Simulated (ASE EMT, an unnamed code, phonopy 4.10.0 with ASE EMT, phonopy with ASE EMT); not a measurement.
# Cu3Pd (Pm-3m once relaxed): interatomic potentials against DFT phonons, part 3 of 5

Aim: how well do published interatomic potentials give the phonons of Cu3Pd (Pm-3m once relaxed)?

unnamed code; DFT LDA, scalar-relativistic, plane waves, PAW (first level; the others are named where they enter).

So far, highest frequency (cm⁻¹): step 6 (linear response in the unnamed code) 276.

## Step 9: From forces to phonons, ASE EMT EMT (own cell)

Level of this step: effective-medium theory potential (phonopy 4.10.0 with ASE EMT).

Forces over shifts give the constants, symmetry fills in the rest, and the drift of the forces is removed so that the acoustic modes vanish at Γ. Only wavevectors that fit the supercell are exact.

Input file phonons.py:

```python
import numpy as np
import phonopy

ph = phonopy.load('phonopy_disp.yaml', produce_fc=False, is_nac=False)
f = np.load('forces.npy')
ph.forces = f - f.mean(axis=1, keepdims=True)
ph.produce_force_constants()
ph.symmetrize_force_constants()
ph.run_mesh([3, 3, 3], is_gamma_center=True)
for q, w, x in zip(ph.mesh.qpoints, ph.mesh.weights, ph.mesh.frequencies):
    print('q', np.round(q, 4), 'weight', w, 'THz', np.round(x, 3))
ph.run_mesh([15, 15, 15], is_gamma_center=True)
ph.run_thermal_properties(temperatures=[100, 300], cutoff_frequency=0.05)
for t, F, S, C in zip(*ph.thermal_properties.thermal_properties):
    print(f'T {t:.0f} K  F {F:.3f} kJ/mol  S {S:.3f} J/K/mol  Cv {C:.3f} J/K/mol')
```

Command:

```
python phonons.py
```

Output:

```text
q [0. 0. 0.] weight 1 THz [-0.     0.     0.     4.635  4.635  4.635  5.586  5.586  5.586  7.494
  7.494  7.494]
q [0.3333 0.     0.    ] weight 6 THz [2.531 2.531 3.703 4.323 4.323 4.545 5.504 5.935 5.935 6.538 7.021 7.021]
q [0.3333 0.3333 0.    ] weight 12 THz [2.178 3.627 3.67  3.85  4.768 4.783 5.199 5.654 6.277 6.517 6.707 6.758]
q [0.3333 0.3333 0.3333] weight 8 THz [2.645 2.645 3.455 3.455 4.058 4.606 4.839 4.839 6.209 6.976 7.32  7.32 ]
T 100 K  F 10.439 kJ/mol  S 41.073 J/K/mol  Cv 63.532 J/K/mol
T 300 K  F -7.970 kJ/mol  S 131.963 J/K/mol  Cv 94.300 J/K/mol
```

Numbers from this step:

```
mean frequency                                                     : 164.9 cm⁻¹
Debye temperature (second moment)                                  : 321 K
logarithmic mean frequency                                         : 155.3 cm⁻¹
highest optical zone-centre mode (no LO-TO term)                   : 250.0 cm⁻¹
lowest optical zone-centre mode                                    : 154.6 cm⁻¹
lowest mode on the q mesh (acoustic ones at the zone centre apart) : 72.64 cm⁻¹
zero-point energy per atom                                         : 30.66 meV
heat capacity at 300 K                                             : 23.58 J/(mol atoms K)
vibrational entropy at 300 K                                       : 33.00 J/(mol atoms K)
```

No LO-TO term; unit eigenvectors of the mass-weighted matrix. The modes at Γ (shares of kinetic energy by element, %):

```
mode  frequency (cm⁻¹)  symmetry  Cu %  Pd %
   1               0.0       T1u    64    36
   2               0.0       T1u    64    36
   3               0.0       T1u    64    36
   4             154.6       T1u    63    37
   5             154.6       T1u    63    37
   6             154.6       T1u    63    37
   7             186.3       T2u   100     0
   8             186.3       T2u   100     0
   9             186.3       T2u   100     0
  10             250.0       T1u    73    27
  11             250.0       T1u    73    27
  12             250.0       T1u    73    27
```

Frequencies (cm⁻¹) at each irreducible wavevector; negative means imaginary. Frequencies by wavevector:

```
       q (fractions)  star  mode 1  mode 2  mode 3  mode 4  mode 10  mode 11  mode 12
               0 0 0     1       0       0       0   154.6      250      250      250
          0.3333 0 0     6   84.44   84.44   123.5   144.2    218.1    234.2    234.2
     0.3333 0.3333 0    12   72.64     121   122.4   128.4    217.4    223.7    225.4
0.3333 0.3333 0.3333     8   88.22   88.22   115.2   115.2    232.7    244.2    244.2
```

Phonopy, no LO-TO term. The phonon branches at the labelled points (cm⁻¹):

```
    point  branch 1  branch 2  branch 3  branch 4  branch 9  branch 10  branch 11  branch 12
        Γ         0         0         0       155       186        250        250        250
  halfway        65        65        95       151       191        232        241        241
        X       112       112       126       126       212        212        221        221
  halfway       102       103       131       132       205        210        217        225
        M        98       100       100       141       193        220        220        223
  halfway        55        93       136       138       202        228        231        232
        Γ         0         0         0       155       186        250        250        250
  halfway        76        76       131       131       181        225        238        238
        R        86        86        86        98       224        253        253        253
  halfway       101       105       119       120       202        224        235        242
        X       112       112       126       126       212        212        221        221
jump to R        86        86        86        98       224        253        253        253
  halfway        96        96        98       123       214        242        242        242
        M        98       100       100       141       193        220        220        223
```

Phonopy on the run's constants, 15x15x15 mesh, Gaussian sigma 2.0 cm-1. The phonon density of states by wavenumber; read off at these points; values in 1/cm⁻¹/cell:

```
wavenumber (cm⁻¹)       Cu       Pd
             -5.0   8.3e-6        0
              0.0   1.1e-4   5.7e-5
              5.0   5.0e-6   5.0e-6
             10.0   3.7e-5   2.3e-5
             15.0   6.1e-4   3.4e-4
             20.0   4.8e-4   2.7e-4
             25.0  0.00115   6.5e-4
             30.0  0.00207  0.00116
             35.0  0.00187  0.00105
             40.0  0.00274  0.00154
             45.0  0.00523  0.00296
             50.0  0.00334   0.0019
             55.0  0.00621  0.00356
             60.0  0.00844  0.00487
             65.0  0.00753  0.00441
             70.0   0.0115  0.00682
             75.0   0.0139  0.00841
             80.0   0.0132  0.00823
             85.0   0.0219   0.0152
             90.0   0.0291   0.0262
             92.3   0.0339   0.0296
             95.0   0.0324   0.0278
            100.0   0.0350   0.0262
            102.9   0.0371   0.0258
            105.0   0.0353   0.0237
            110.0   0.0365   0.0220
            115.0   0.0280   0.0148
            120.0   0.0410   0.0195
            125.0   0.0441   0.0199
            130.0   0.0471   0.0240
            135.0   0.0427   0.0249
            140.0   0.0477   0.0280
            145.0   0.0646   0.0251
            150.0   0.0708   0.0284
            152.3   0.0744   0.0269
            155.0   0.0669   0.0234
            160.0   0.0552   0.0125
            165.0   0.0481  0.00541
            170.0   0.0463  0.00360
            175.0   0.0555  0.00415
            180.0   0.0545  0.00374
            185.0   0.0713  0.00511
            190.0   0.0853  0.00543
            195.0   0.0702  0.00744
            200.0   0.0570  0.00748
            205.0   0.0458  0.00577
            210.0   0.0379  0.00433
            215.0   0.0412  0.00512
            220.0   0.0628   0.0116
            225.0   0.0743   0.0192
            228.2   0.0856   0.0270
            230.0   0.0816   0.0283
            235.0   0.0812   0.0316
            240.0   0.0575   0.0228
            245.0   0.0353   0.0141
            250.0   0.0152  0.00629
            255.0  0.00146   6.2e-4
            260.0        0        0
```

Harmonic thermodynamic functions per atom, summed by phonopy over a mesh off the zone centre; melting is ignored. Thermodynamic functions:

```
T (K)  F_vib (meV/atom)  S (J/mol-atom/K)  C_V (J/mol-atom/K)
    0             30.66                 0                   0
   50             30.31             2.572               6.385
  100             27.04             10.28               15.88
  200              8.99             23.72               22.03
  300            -20.67                33               23.58
  400            -58.59             39.87               24.16
  500            -102.8              45.3               24.44
  600            -152.2             49.77               24.59
  700            -205.8             53.57               24.68
  800              -263             56.87               24.74
  900            -323.5             59.78               24.79
 1000            -386.8              62.4               24.82
```

The highest optical mode at Γ goes from 260 cm⁻¹ in the first level to 250 cm⁻¹, in a cell 5.0 % larger, which alone would push it that way.

## Step 10: Side by side: unnamed-code LDA and ASE EMT (own cell)

Modes are matched by rank at each shared wavevector, so modes of unlike symmetry can be paired where their order differs.

Worked out from the results:

```yaml
root_mean_square_difference: 6.23 cm⁻¹
largest_difference: 10.19 cm⁻¹
root_mean_square_difference_on_the_path: 10.1 cm⁻¹
largest_difference_on_the_path: 22.5 cm⁻¹
```

Mode numbers are those of the first run; the acoustic modes at Γ are left out. Frequencies side by side, by row:

```
q (reciprocal lattice)  mode  unnamed LDA (cm⁻¹)  ASE EMT (own cell) (cm⁻¹)
                 0 0 0     4              155.2                      154.6
                 0 0 0     5              155.2                      154.6
                 0 0 0     6              155.2                      154.6
                 0 0 0     7              189.8                      186.3
                 0 0 0     8              189.8                      186.3
                 0 0 0     9              189.8                      186.3
                 0 0 0    10              260.1                        250
                 0 0 0    11              260.1                        250
                 0 0 0    12              260.1                        250
```

Lines: unnamed-code LDA. The phonon branches at the labelled points (cm⁻¹):

```
  point  branch 1  branch 2  branch 3  branch 4  branch 9  branch 10  branch 11  branch 12
      Γ         0         0         0       155       190        260        260        260
halfway        66        66       107       150       195        246        250        250
      X       114       114       126       126       212        212        233        233
halfway       108       112       136       137       220        221        232        242
      M       101       108       108       150       197        234        243        243
halfway        70        96       135       147       208        238        240        250
      Γ         0         0         0       155       190        260        260        260
halfway        84        84       130       130       188        227        256        256
      R        89        89        89       100       222        276        276        276
halfway       104       109       119       122       199        240        252        261
      X       114       114       126       126       212        212        233        233
      R        89        89        89       100       222        276        276        276
halfway       101       101       101       122       210        260        263        263
      M       101       108       108       150       197        234        243        243
```

The same for ASE EMT (own cell):

```
point  branch 1  branch 2  branch 3  branch 4  branch 9  branch 10  branch 11  branch 12
    Γ         0         0         0       155       186        250        250        250
    X       112       112       126       126       212        212        221        221
    M        98       100       100       141       193        220        220        223
    Γ         0         0         0       155       186        250        250        250
    R        86        86        86        98       224        253        253        253
    X       112       112       126       126       212        212        221        221
    R        86        86        86        98       224        253        253        253
    M        98       100       100       141       193        220        220        223
```

Differences on the mesh leave out the acoustic modes at Γ and count each listed wavevector once.

The two meshes share Γ alone, where the optical modes differ by 10.2 cm⁻¹ at most; along the path, away from Γ and branch by branch, the interpolated bands part by up to 22 cm⁻¹.

## Step 11: Thermal expansion, ASE EMT EMT (own cell)

Phonon frequencies change with the volume, most of them softening as the cell grows, which shifts the minimum of the free energy with temperature; eight volumes from 97 to 107.5 % of the relaxed one are tried.

Input file qha.py:

```python
import os
import numpy as np
from ase.io import read, write
from ase.calculators.emt import EMT
import json
from ase import Atoms
from ase.constraints import FixSymmetry
from ase.filters import FrechetCellFilter
from ase.optimize import BFGS
from phonopy import Phonopy, PhonopyQHA
from phonopy.structure.atoms import PhonopyAtoms

def calculator(label):
    return EMT()

def forces_on(cells, stem):
    out = []
    for i, c in enumerate(cells):
        if c is None:
            out.append(np.zeros((natoms, 3)))
            continue
        atoms = Atoms(c.symbols, cell=c.cell, scaled_positions=c.scaled_positions, pbc=True)
        atoms.calc = calculator(stem)
        f = atoms.get_forces()
        out.append(f - f.mean(axis=0))
    return np.array(out)

S = [3, 3, 3]
start = read('POSCAR')
n, natoms = len(start), len(start) * 27
temperatures = np.arange(0, 1011, 10.0)
volumes, energies, F, entropy, cv, top = [], [], [], [], [], []
for x in [0.97, 0.985, 1.0, 1.015, 1.03, 1.045, 1.06, 1.075]:
    atoms = start.repeat(S)
    atoms.set_cell(atoms.cell * x ** (1 / 3), scale_atoms=True)
    atoms.calc = calculator('static')
    energy = atoms.get_potential_energy()
    cell = atoms.cell[:] / np.array(S)[:, None]
    unit = PhonopyAtoms(symbols=start.get_chemical_symbols(), cell=cell, positions=atoms.positions[:n])
    ph = Phonopy(unit, supercell_matrix=S, primitive_matrix='P', symprec=1e-4)
    ph.generate_displacements(distance=0.02)
    ph.forces = forces_on(ph.supercells_with_displacements, 'disp')
    ph.produce_force_constants()
    ph.symmetrize_force_constants()
    ph.run_mesh([14, 14, 14])
    low, high = ph.mesh.frequencies.min(), ph.mesh.frequencies.max()
    print(f'V/V0 {x:.3f}  E {energy / 27:.6f} eV  lowest {low:.3f} THz  highest {high:.3f} THz', flush=True)
    if low < -0.05:
        continue
    ph.run_thermal_properties(temperatures=temperatures)
    d = ph.get_thermal_properties_dict()
    volumes.append(atoms.get_volume() / 27)
    energies.append(energy / 27)
    F.append(d['free_energy'])
    entropy.append(d['entropy'])
    cv.append(d['heat_capacity'])
    top.append(high)
if len(volumes) < 5:
    raise RuntimeError('too few stable volumes for a fit')
qha = PhonopyQHA(volumes=volumes, electronic_energies=energies, temperatures=temperatures, free_energy=np.array(F).T,
                 cv=np.array(cv).T, entropy=np.array(entropy).T, eos='vinet', t_max=1000)
print('static bulk modulus', round(qha.bulk_modulus * 160.2177, 2), 'GPa')
rows = list(zip(temperatures, qha.volume_temperature, qha.thermal_expansion, qha.bulk_modulus_temperature, qha.heat_capacity_P_numerical, qha.gruneisen_temperature))
for t, v, a, b, cp, g in rows[::10]:
    print(f'T {t:5.0f} K  V {v:9.4f} A^3  alpha_V {a * 1e6:8.3f} 1e-6/K  B {b:8.2f} GPa  Cp {cp:8.3f} J/K/mol  gamma {g:7.3f}')
json.dump(dict(rows=np.array(rows).tolist(), volumes=volumes, energies=energies, top=top, b0=qha.bulk_modulus * 160.2177), open('qha.json', 'w'))
```

Input file POSCAR:

```
Cu Pd
 1.0000000000000000
     3.6709616000000009    0.0000000000000000    0.0000000000000000
     0.0000000000000000    3.6709616000000009    0.0000000000000000
     0.0000000000000000    0.0000000000000000    3.6709616000000009
 Cu  Pd 
   3   1
Direct
  0.0000000000000000  0.5000000000000000  0.5000000000000000
  0.5000000000000000  0.0000000000000000  0.5000000000000000
  0.5000000000000000  0.5000000000000000  0.0000000000000000
  0.0000000000000000  0.0000000000000000  0.0000000000000000
```

Command:

```
OMP_NUM_THREADS=2 python qha.py
```

Output:

```text
V/V0 0.970  E -0.111217 eV  lowest 0.396 THz  highest 8.250 THz
V/V0 0.985  E -0.127611 eV  lowest 0.384 THz  highest 7.913 THz
V/V0 1.000  E -0.132934 eV  lowest 0.372 THz  highest 7.581 THz
V/V0 1.015  E -0.128032 eV  lowest 0.362 THz  highest 7.253 THz
V/V0 1.030  E -0.113676 eV  lowest 0.351 THz  highest 6.928 THz
V/V0 1.045  E -0.090564 eV  lowest 0.342 THz  highest 6.607 THz
V/V0 1.060  E -0.059329 eV  lowest 0.333 THz  highest 6.289 THz
V/V0 1.075  E -0.020567 eV  lowest 0.322 THz  highest 5.971 THz
static bulk modulus 147.03 GPa
T     0 K  V   49.8085 A^3  alpha_V    0.000 1e-6/K  B   144.51 GPa  Cp    0.000 J/K/mol  gamma   0.000
T   100 K  V   49.8820 A^3  alpha_V   35.421 1e-6/K  B   142.73 GPa  Cp   65.069 J/K/mol  gamma   2.352
T   200 K  V   50.1084 A^3  alpha_V   51.562 1e-6/K  B   138.48 GPa  Cp   91.027 J/K/mol  gamma   2.427
T   300 K  V   50.3843 A^3  alpha_V   57.698 1e-6/K  B   133.57 GPa  Cp   98.840 J/K/mol  gamma   2.467
T   400 K  V   50.6875 A^3  alpha_V   62.207 1e-6/K  B   128.10 GPa  Cp  103.064 J/K/mol  gamma   2.508
T   500 K  V   51.0152 A^3  alpha_V   66.760 1e-6/K  B   122.07 GPa  Cp  106.409 J/K/mol  gamma   2.554
T   600 K  V   51.3699 A^3  alpha_V   71.988 1e-6/K  B   115.44 GPa  Cp  109.721 J/K/mol  gamma   2.607
T   700 K  V   51.7569 A^3  alpha_V   78.349 1e-6/K  B   108.17 GPa  Cp  113.449 J/K/mol  gamma   2.670
T   800 K  V   52.1841 A^3  alpha_V   86.367 1e-6/K  B   100.24 GPa  Cp  117.982 J/K/mol  gamma   2.743
T   900 K  V   52.6628 A^3  alpha_V   96.785 1e-6/K  B    91.59 GPa  Cp  123.817 J/K/mol  gamma   2.830
T  1000 K  V   53.2102 A^3  alpha_V  110.768 1e-6/K  B    82.17 GPa  Cp  131.723 J/K/mol  gamma   2.933
```

Run time: 3.6 s. Hardware: 2 threads of Arm Neoverse V1, shared host.

Numbers from this step:

```
volume expansion coefficient at 300 K      : 57.7 1e-6/K
thermodynamic Grüneisen parameter at 300 K : 2.467
bulk modulus at 300 K                      : 133.6 GPa
static bulk modulus                        : 147.0 GPa
```

Volumes computed:

```
volume (Å³/atom)  static energy less the lowest (meV/atom)  highest mode on the 14³ mesh (cm⁻¹)
              12                                      5.43                                275.2
           12.18                                      1.33                                263.9
           12.37                                         0                                252.9
           12.55                                      1.23                                241.9
           12.74                                      4.81                                231.1
           12.92                                     10.59                                220.4
           13.11                                      18.4                                209.8
           13.29                                     28.09                                199.2
```

Quasi-harmonic results:

```
T (K)  volume (Å³/atom)  alpha_V (1e-6/K)  B (GPa)  C_P (J/mol-atom/K)  Grueneisen parameter
    0             12.45                 0    144.5                   0                     –
  100             12.47             35.42    142.7               16.27                 2.352
  200             12.53             51.56    138.5               22.76                 2.427
  300              12.6              57.7    133.6               24.71                 2.467
  400             12.67             62.21    128.1               25.77                 2.508
  500             12.75             66.76    122.1                26.6                 2.554
  600             12.84             71.99    115.4               27.43                 2.607
  700             12.94             78.35    108.2               28.36                  2.67
  800             13.05             86.37    100.2                29.5                 2.743
  900             13.17             96.79    91.59               30.95                  2.83
```

Quasi-harmonic, Vinet fit. The volume expansion coefficient by temperature:

```
temperature (K)  volume expansion coefficient (1e-6/K)
              0                                      0
             50                                   13.5
            100                                   35.4
            150                                   46.1
            200                                   51.6
            250                                   55.0
            300                                   57.7
            350                                   60.0
            400                                   62.2
            450                                   64.4
            500                                   66.8
            550                                   69.3
            600                                   72.0
            650                                   75.0
            700                                   78.3
            750                                   82.1
            800                                   86.4
            850                                   91.2
            900                                   96.8
            950                                    103
```

At 300 K the volume expansion is 57.7 × 10⁻⁶ K⁻¹, with a Grüneisen parameter of 2.5; zero-point motion and heat have moved the bulk modulus from 147.0 to 133.6 GPa. Above 900 K the volume leaves the range computed. A bulk modulus that falls by more than a third marks the end of what the quasi-harmonic picture can hold.

(Part 3 of 5 ends here.)

[Host names and launcher messages were left out of these logs when they were recorded.]

[Logs are printed without paths, hosts, clocks, repeated set-up lines and the standing remarks that a program may print on its own settings, such as how far it seeks lower states.]

[Hosts, paths, dates, database ids (printed as entryN), source tags and the programs' standing remarks are cut or masked in the printed files.]
